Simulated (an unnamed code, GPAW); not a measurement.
# YF (model structure): convergence and level of theory in optics

How far do the settings move the optical read-outs of YF (model structure)? The structure is a model built here, which may or may not match a known phase. It was built so: All Cl replaced by F and La replaced by Y in the R-3m structure of LaCl. The cell is first relaxed with the unnamed code.

Calculated with GPAW 26.7.0; DFT, revPBE, plane-wave PAW (GPAW data sets), scalar-relativistic, RPA, optical limit.

## (1) Starting point

It takes space group R-3m (No. 166, trigonal). Conventional cell: a = 3.362 Å, b = 3.362 Å, c = 22.613 Å, α = 90.00°, β = 90.00°, γ = 120.00°. Y has 3 F at 2.39 Å nearest. F has 3 Y at 2.39 Å nearest. All Cl replaced by F and La replaced by Y in the R-3m structure of LaCl. Farther neighbours and most contacts between anions are not listed.

## (2) Relaxation

Spectra hang on bond lengths, so the cell is first brought to its minimum.

This step: DFT, revPBE, plane-wave PAW, default files, scalar-relativistic, relaxation (unnamed code).

File input.yaml:

```yaml
crystal:
  lattice:
    - [1.68087107, 0.97045136, 7.53754822]
    - [-1.68087107, 0.97045136, 7.53754822]
    - [0.0, -1.94090273, 7.53754822]
  atoms:
    - { symbol: "Y", position: [0.77899, 0.77899, 0.77899] }
    - { symbol: "Y", position: [0.22101, 0.22101, 0.22101] }
    - { symbol: F, position: [0.6157, 0.6157, 0.6157] }
    - { symbol: F, position: [0.3843, 0.3843, 0.3843] }
kpoints:
  mp_grid: { grid: [8, 8, 8] }
scf:
  occupations: { method: fermi_dirac, width: 0.05 }
hamiltonian:
  xc: revpbe
output:
  forces: true
  stress: true
  write_density: true
  write_potential: true
  elf: true
  volumetric_format: npy
relax:
  f_tol: 0.02
  max_steps: 50
  cell: {}
```

On the command line:

```
$ dft run input.yaml --threads 1 --pin off --max-ram 4096MiB --backend cpu --events-out ev --progress --plain --runs-dir out
```

Numbers of over 12 decimals in the logs are rounded to 6 here.

What it wrote:

```text
[...]
cell:  # Å, volume = 81.3514 Å³
    - [1.893318, 1.093108, 6.551296]
    - [-1.893318, 1.093108, 6.551296]
    - [0, -2.186215, 6.551296]
  atoms:
    - { symbol: Y, position: [0.760192, 0.760192, 0.760192] }
    - { symbol: Y, position: [0.239808, 0.239808, 0.239808] }
    - { symbol: F, position: [0.628150, 0.628150, 0.628150] }
    - { symbol: F, position: [0.371850, 0.371850, 0.371850] }
[key lines of the parts left out:]
SCF converged after 6 iterations
Free energy (F): -9331.102861 eV
Fermi energy:    9.535229 eV
P = ⅓ Tr σ = 0.0111 GPa (0.111 kbar)
```

Elapsed: 82 s, on 1 thread of Intel Xeon 6975P-C (Granite Rapids), shared host; peak memory 0.47 GiB.

Step by step:

```
step  energy less that of the first step (eV)  largest force component (eV/Å)  pressure (GPa)  volume (Å³)
   1                                   0.0000                          2.7923           11.66        73.77
   2                                  -0.7466                          0.5211            6.21        80.23
   3                                  -0.8109                          0.4530            5.22        82.73
   4                                  -0.8907                          0.1182           -1.56        90.37
   5                                  -0.9222                          0.0750           -0.06        87.35
   6                                  -0.9290                          0.0775            0.02        86.57
   7                                  -0.9540                          0.0632            0.37        82.99
   8                                  -0.9618                          0.4393            0.14        80.48
   9                                  -0.9663                          0.0350            2.30        77.22
  10                                  -0.9825                          0.1034           -0.09        79.65
  11                                  -0.9800                          0.0603           -0.57        80.26
  12                                  -0.9847                          0.0106            0.00        79.70
  13                                  -0.9842                          0.0208            0.00        79.86
  14                                  -0.9847                          0.0003            0.00        79.73
 15*                                  -1.0670                          0.0064            1.47        79.73
  16                                  -1.0766                          0.0037            1.08        80.08
  17                                  -1.0846                          0.0072            0.38        80.85
  18                                  -1.0859                          0.0300            0.08        81.20
  19                                  -1.0860                          0.0023            0.01        81.28
 20*                                  -1.0902                          0.0015            0.06        81.28
  21                                  -1.0902                          0.0017            0.01        81.35
 22*                                  -1.0903                          0.0018            0.01        81.35
```

Relaxation steps marked * repeat the geometry before them on a plane-wave basis chosen anew for their cell, so energy and pressure can jump there. Relaxation steps 9, 11, 13 were tried and not accepted.

Forces are held to the 12 operations that the run works with; a distortion that breaks them can't arise in this run.

```
     cell as run  before  after   change
           a (Å)   7.783  6.906  -11.3 %
           b (Å)   7.783  6.906  -11.3 %
           c (Å)   7.783  6.906  -11.3 %
           α (°)   24.94  31.82  +27.6 %
           β (°)   24.94  31.82  +27.6 %
           γ (°)   24.94  31.82  +27.6 %
volume (Å³/atom)   18.44  20.34  +10.3 %
```

The atoms that moved most (Å, as changes of fractional coordinates times the final cell):

```
atom     dx     dy      dz  length
  Y1  0.000  0.000  -0.369   0.369
  Y2  0.000  0.000   0.369   0.369
  F3  0.000  0.000   0.245   0.245
  F4  0.000  0.000  -0.245   0.245
```

The relaxed structure:

```xyz
4
Lattice="1.8933 1.0931 6.5513 -1.8933 1.0931 6.5513 0.0000 -2.1862 6.5513" Properties=species:S:1:pos:R:3 pbc="T T T"
Y     0.0000    0.0000   14.9407
Y     0.0000    0.0000    4.7132
F     0.0000    0.0000   12.3456
F     0.0000    0.0000    7.3083
```

The relaxation ends with a largest force component of 0.0018 eV/Å and a pressure of 0.01 GPa.

## (3) Ground state

First the ground state: is it a metal or has it a gap?

This step: DFT, revPBE, plane-wave PAW (GPAW data sets), scalar-relativistic, ground state (GPAW 26.7.0).

File gs.py:

```python
from ase import Atoms
from ase.dft.bandgap import bandgap
from gpaw import GPAW, PW, FermiDirac

atoms = Atoms(['Y', 'Y', 'F', 'F'],
              cell=[[1.89331776, 1.09310752, 6.55129646],
                    [-1.89331776, 1.09310752, 6.55129646],
                    [0.00000000, -2.18621504, 6.55129646]],
              scaled_positions=[[0.76019177, 0.76019177, 0.76019177],
                                [0.23980823, 0.23980823, 0.23980823],
                                [0.62814990, 0.62814990, 0.62814990],
                                [0.37185010, 0.37185010, 0.37185010]],
              pbc=[True, True, True])
atoms.calc = GPAW(mode=PW(400), xc='revPBE', kpts={'size': (7, 7, 7), 'gamma': True},
                  occupations=FermiDirac(0.05), maxiter=150, txt='gs.txt')
print('energy (eV)', atoms.get_potential_energy())
print('Fermi level (eV)', atoms.calc.get_fermi_level())
print('valence electrons', atoms.calc.get_number_of_electrons())
print('gap (eV)', bandgap(atoms.calc, output=None)[0])
print('direct gap (eV)', bandgap(atoms.calc, direct=True, output=None)[0])
atoms.calc.write('gs.gpw')
```

On the command line:

```
$ OMP_NUM_THREADS=1 python gs.py
```

What it wrote:

```text
__  _  _
 | _ |_)|_||  |
 |__||  | ||/\| - 26.7.0

Versions:
  Python: 3.12.14
  ASE:    3.29.0
  Numpy:  2.5.5
  Scipy:  1.18.1
  Libxc:  7.0.0

Input parameters:
  mode=PW(ecut=400.0),
  kpts=MonkhorstPack(size=(7, 7, 7), gamma=True),
  maxiter=150,
  occupations=Occupations(name='fermi-dirac', width=0.05, fixmagmom=False),
  xc=XC(name='revPBE')

Diagonalizing LCAO Hamiltonian
Converting LCAO to pw mode

       Y

[...]
| band index |      eig [eV] | occ [0-2] |
|          0 |       -36.648 |     2.000 |
|        ... |               |           |
|         10 |        -1.152 |     2.000 |
|         11 |        -0.871 |     2.000 |
[...]
|         24 |         9.811 |     0.000 |
|         25 |        10.551 |     0.000 |

No gap
No difference between direct/indirect transitions

--- standard output ---
energy (eV) -19.689216
Fermi level (eV) 6.853929
valence electrons 36.0
gap (eV) 0.0
direct gap (eV) 0.0
[key lines of the parts left out:]
Converged in 10 steps
Free energy:     -19.716532
dipole moment: (-0.000000, -0.000000, 0.000009)  # |e|*Ang
```

Read-outs, printed or worked out from the files:

* energy: -19.69 eV
* Fermi energy: 6.854 eV
* electrons: 36

There are states at the Fermi level within the smearing, so the occupations stay smeared and the carriers get a Drude term.

## (4) Bands for the response

At the fixed density, many empty bands are solved on the mesh of the response, since the spectrum sums over them.

This step: DFT, revPBE, plane-wave PAW (GPAW data sets), scalar-relativistic, bands at fixed density (GPAW 26.7.0).

File nscf.py:

```python
from ase.dft.bandgap import bandgap
from gpaw import GPAW, FermiDirac

calc = GPAW('gs.gpw').fixed_density(kpts={'size': (10, 10, 10), 'gamma': True}, nbands=48, convergence={'bands': 42},
                                    occupations=FermiDirac(0.05), txt='nscf.txt')
print('gap (eV)', bandgap(calc, output=None)[0])
print('direct gap (eV)', bandgap(calc, direct=True, output=None)[0])
calc.write('full.gpw', mode='all')
```

On the command line:

```
$ OMP_NUM_THREADS=1 python nscf.py
```

What it wrote:

```text
Diagonalizing LCAO Hamiltonian
Converting LCAO to pw mode
convergence criteria:
- Maximum integral of absolute [eigenst]ate change: 4e-08 eV^2 / valence electron
maximum number of iterations: 150

SCF iterations
|iter     |      energy | eigst |  dens |
|iter:   1||             | +2.68 |       |
|iter:   2||             | +1.58 |       |
|iter:   3||             | +0.68 |       |
[...]
|iter:  11||             | -6.65 |       |
|iter:  12||             | -7.35 |       |
|iter:  13||             | -7.95c|       |
SCF steps: 13
  __  _  _
 | _ |_)|_||  |
 |__||  | ||/\| - 26.7.0

Versions:
  Python: 3.12.14
  ASE:    3.29.0
  Numpy:  2.5.5
  Scipy:  1.18.1
  Libxc:  7.0.0

Input parameters:
  mode=PW(ecut=400.0),
  convergence={'bands': 42},
  gpts=array([32, 32, 32]),
  kpts=MonkhorstPack(size=(10, 10, 10), gamma=True),
  maxiter=150,
  nbands=48,
  occupations=Occupations(name='fermi-dirac', width=0.05, fixmagmom=False),
  parallel={},
  xc=XC(name='revPBE')

--- standard output ---
gap (eV) 0.0
direct gap (eV) 0.0
```

## (5) Dielectric function, RPA

Local fields let the induced charge screen the field inside the cell, which as a rule lowers ε, most along directions where the density is uneven.

This step: DFT, revPBE, plane-wave PAW (GPAW data sets), scalar-relativistic, RPA, optical limit (GPAW 26.7.0).

File df.py:

```python
from gpaw.response.df import DielectricFunction

df = DielectricFunction('full.gpw', frequencies={'type': 'nonlinear', 'domega0': 0.03, 'omega2': 8},
                        ecut=80,
                        eta=0.1,
                        nbands=42,
                        rate=0.2,
                        txt='df.txt')
for direction in ['x', 'z']:
    df.get_dielectric_function(xc='RPA', direction=direction, filename=f'df_{direction}.csv')
```

On the command line:

```
$ OMP_NUM_THREADS=1 python df.py
```

What it wrote:

```text
Using integrator: PointIntegrator
NonLinearFrequencyDescriptor(from 0.000 to 62.602 eV, 493 points)
Nonperiodic BCs:  [False False False]
Using integrator: PointIntegrator
NonLinearFrequencyDescriptor(from 0.000 to 62.602 eV, 493 points)
Nonperiodic BCs:  [False False False]
Using integrator: PointIntegrator

Calculating chi0 body with:
    Ground state adapter containing:
    Number of spins: 1
    Number of kpoints: 1000
    Number of irreducible kpoints: 282
    Number of completely occupied states: 16
    Number of partially occupied states: 19

[...]
Integral kind: spectral function wings

Calculating drude chi0 with:
    Number of frequency points:493
    Plasma frequency decay rate: 0.2 eV

    Ground state adapter containing:
    Number of spins: 1
    Number of kpoints: 1000
    Number of irreducible kpoints: 282
    Number of completely occupied states: 16
    Number of partially occupied states: 19

Symmetries of q_c:
    Direct symmetries (Uq -> q): 4
    Indirect symmetries (TUq -> q): 0
In total 4 allowed symmetries.

282 groups of equivalent kpoints. 71.8% reduction.

Integral kind: intraband
Plasma frequency:
[[2.77-0.j 0.  +0.j 0.  +0.j]
 [0.  +0.j 2.77-0.j 0.  -0.j]
 [0.  +0.j 0.  -0.j 1.68+0.j]]
```

Numbers from this step:

| Property | Result |
| --- | --- |
| centre of weight of the strongest loss peak in the window | 12.88 eV |

The Im ε has structure finer than the step of the table below, so its rows give means over 0.5 eV, whole bins alone (the curve runs from 0.619 to 19.1 eV). Peaks (eV: height): E ∥ x 2.17: 6.78, 7.10: 4.04; E ∥ z 1.73: 3.33, 2.59: 3.11, 5.61: 3.36, 8.83: 6.14.

Sum at mesh points, not converged in k. The Im ε by photon energy; means over each step:

```
photon energy (eV)  E ∥ x  E ∥ z
               1.0   4.33   2.05
               1.5   4.21   2.25
               2.0   6.13   2.51
               2.5   6.02   2.77
               3.0   5.44   2.19
               3.5   3.46   2.03
               4.0   3.08   2.14
               4.5   3.22   2.40
               5.0   2.81   3.07
               5.5   2.36   3.11
               6.0   2.73   2.42
               6.5   2.59   2.14
               7.0   3.52   2.41
               7.5   2.13   2.59
               8.0   1.57   4.17
               8.5   1.49   4.87
               9.0   1.27   4.86
               9.5   1.47   2.79
              10.0   1.65   1.49
              10.5   1.65   1.11
              11.0   1.52   1.19
              11.5   1.21  0.866
              12.0  0.920  0.810
              12.5  0.779  0.834
              13.0  0.518  0.636
              13.5  0.497  0.571
              14.0  0.441  0.510
              14.5  0.457  0.399
              15.0  0.429  0.387
              15.5  0.391  0.340
              16.0  0.355  0.274
              16.5  0.349  0.266
              17.0  0.345  0.265
              17.5  0.358  0.243
              18.0  0.349  0.285
              18.5  0.379  0.294
```

## (6) Carrier damping, 0.01 eV

The Drude term's damping is changed.

Edit df.py of step 5 so:

```diff
@@ -6,5 +6,5 @@
                         nbands=42,
-                        rate=0.2,
+                        rate=0.01,
                         txt='df.txt')
-for direction in ['x', 'z']:
+for direction in ['x']:
     df.get_dielectric_function(xc='RPA', direction=direction, filename=f'df_{direction}.csv')
```

On the command line:

```
$ OMP_NUM_THREADS=1 python df.py
```

What it wrote:

```text
Using integrator: PointIntegrator
NonLinearFrequencyDescriptor(from 0.000 to 62.602 eV, 493 points)
Nonperiodic BCs:  [False False False]
Using integrator: PointIntegrator
NonLinearFrequencyDescriptor(from 0.000 to 62.602 eV, 493 points)
Nonperiodic BCs:  [False False False]
Using integrator: PointIntegrator

Calculating chi0 body with:
    Ground state adapter containing:
    Number of spins: 1
    Number of kpoints: 1000
    Number of irreducible kpoints: 282
    Number of completely occupied states: 16
    Number of partially occupied states: 19

[...]
Integral kind: spectral function wings

Calculating drude chi0 with:
    Number of frequency points:493
    Plasma frequency decay rate: 0.01 eV

    Ground state adapter containing:
    Number of spins: 1
    Number of kpoints: 1000
    Number of irreducible kpoints: 282
    Number of completely occupied states: 16
    Number of partially occupied states: 19

Symmetries of q_c:
    Direct symmetries (Uq -> q): 4
    Indirect symmetries (TUq -> q): 0
In total 4 allowed symmetries.

282 groups of equivalent kpoints. 71.8% reduction.

Integral kind: intraband
Plasma frequency:
[[2.77-0.j 0.  +0.j 0.  +0.j]
 [0.  +0.j 2.77-0.j 0.  -0.j]
 [0.  +0.j 0.  -0.j 1.68+0.j]]
```

Read-outs, printed or worked out from the files:

* centre of weight of the strongest loss peak in the window: 12.87 eV

The Im ε has structure finer than the step of the table below, so its rows give means over 0.5 eV, whole bins alone (the curve runs from 0.619 to 19.1 eV). Peaks (eV: height): base run 2.17: 6.78, 7.10: 4.04; carrier damping, 0.01 eV 2.17: 6.50, 7.10: 4.03.

The runs together. The Im ε by photon energy; means over each step:

```
photon energy (eV)  base run  carrier damping, 0.01 eV
               1.0      4.33                      1.33
               1.5      4.21                      3.33
               2.0      6.13                      5.76
               2.5      6.02                      5.83
               3.0      5.44                      5.34
               3.5      3.46                      3.39
               4.0      3.08                      3.03
               4.5      3.22                      3.19
               5.0      2.81                      2.79
               5.5      2.36                      2.34
               6.0      2.73                      2.72
               6.5      2.59                      2.58
               7.0      3.52                      3.51
               7.5      2.13                      2.12
               8.0      1.57                      1.56
               8.5      1.49                      1.49
               9.0      1.27                      1.27
               9.5      1.47                      1.47
              10.0      1.65                      1.65
              10.5      1.65                      1.65
              11.0      1.52                      1.51
              11.5      1.21                      1.21
              12.0     0.920                     0.918
              12.5     0.779                     0.778
              13.0     0.518                     0.516
              13.5     0.497                     0.495
              14.0     0.441                     0.440
              14.5     0.457                     0.456
              15.0     0.429                     0.428
              15.5     0.391                     0.390
              16.0     0.355                     0.354
              16.5     0.349                     0.348
              17.0     0.345                     0.345
              17.5     0.358                     0.357
              18.0     0.349                     0.349
              18.5     0.379                     0.379
```

The centre of weight of the strongest loss peak stays at 12.9 eV.

(Part 1 of 2 ends here.)

[Machine, clock and banner lines and Python warnings are left out of the logs.]

[Logs are printed without paths, hosts, clocks, repeated set-up lines and the standing remarks that a program may print on its own settings, such as how far it seeks lower states.]

[Hosts, paths, dates, database ids (printed as entryN), source tags and the programs' standing remarks are cut or masked in the printed files.]
